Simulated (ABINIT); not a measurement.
Two runs on AlN (P6_3mc).

The database entry behind the starting cell differs from later determinations by our own check (inner coordinate u about 0.002 short), so it need not match the best structure at ambient conditions.

```
Al N
1.0
     3.11300    0.00000    0.00000
    -1.55650    2.69594    0.00000
     0.00000    0.00000    4.98100
Al N
2 2
Cartesian
  0.0000 1.7973 0.0000
  1.5565 0.8986 2.4905
  0.0000 1.7973 1.8928
  1.5565 0.8986 4.3833
```

The cell and positions come from the Crystallography Open Database and are kept as given unless a step says otherwise.

The first (ABINIT, G0W0 on LDA, norm-conserving files, 6×6×4 mesh, 134 bands, screening to 179.6 eV, Godby-Needs plasmon pole) moved the gap on the mesh from 4.26 eV to 5.79 eV.

What gap does the second give (ABINIT, evGW0 on LDA, norm-conserving files, 6×6×4 mesh, 134 bands, screening to 179.6 eV, Godby-Needs plasmon pole, carried to self-consistency)?

6.05 eV, that is +0.26 eV from the first. Updating the levels in G widens the gap a little.

Wall times in the study that this comes from, which may hold more runs than are used here (ABINIT, LDA, AlN, 4 atoms, k-mesh 6×6×4, cutoff 36 Ha), all on 8 MPI ranks of Arm Neoverse V2, shared host:

| run | bands | screening cutoff | frequencies | runs | wall time |
| --- | --- | --- | --- | --- | --- |
| SCF | – | – | – | 1 | 5 s |
| states at fixed density | 142 | – | – | 1 | 69 s |
| screening | 134 | 6.6 Ha | plasmon pole | 1 | 79 s |
| G0W0 self-energy | 134 | 6.6 Ha | plasmon pole | 1 | 31 s |
| evGW0 self-energy, one cycle | 134 | 6.6 Ha | plasmon pole | 3 | 17 to 20 min each |

Each time is that of one step. Some steps read the files of earlier runs, which need not all be listed here.

[Paths, hosts, dates, memory and timing lines, banners, echoed tables and standing remarks are left out of the program output.]

[Logs are printed without paths, hosts, clocks, repeated set-up lines and the standing remarks that a program may print on its own settings, such as how far it seeks lower states.]

[Runs of the session that timed out or met a known fault of the program may be left out.]

[Hosts, paths, dates, database ids (printed as entryN), source tags and the programs' standing remarks are cut or masked in the printed files.]

[G0W0 gaps are taken among the corrected bands and points alone; a level outside them can change the order at an edge.]

[Where the unnamed code stands beside ABINIT at settings called matched, ABINIT's density can come from a denser mesh and the files from another edition; pairs whose starting gaps differed by over 0.03 eV were left out, so agreement reads better than it is.]
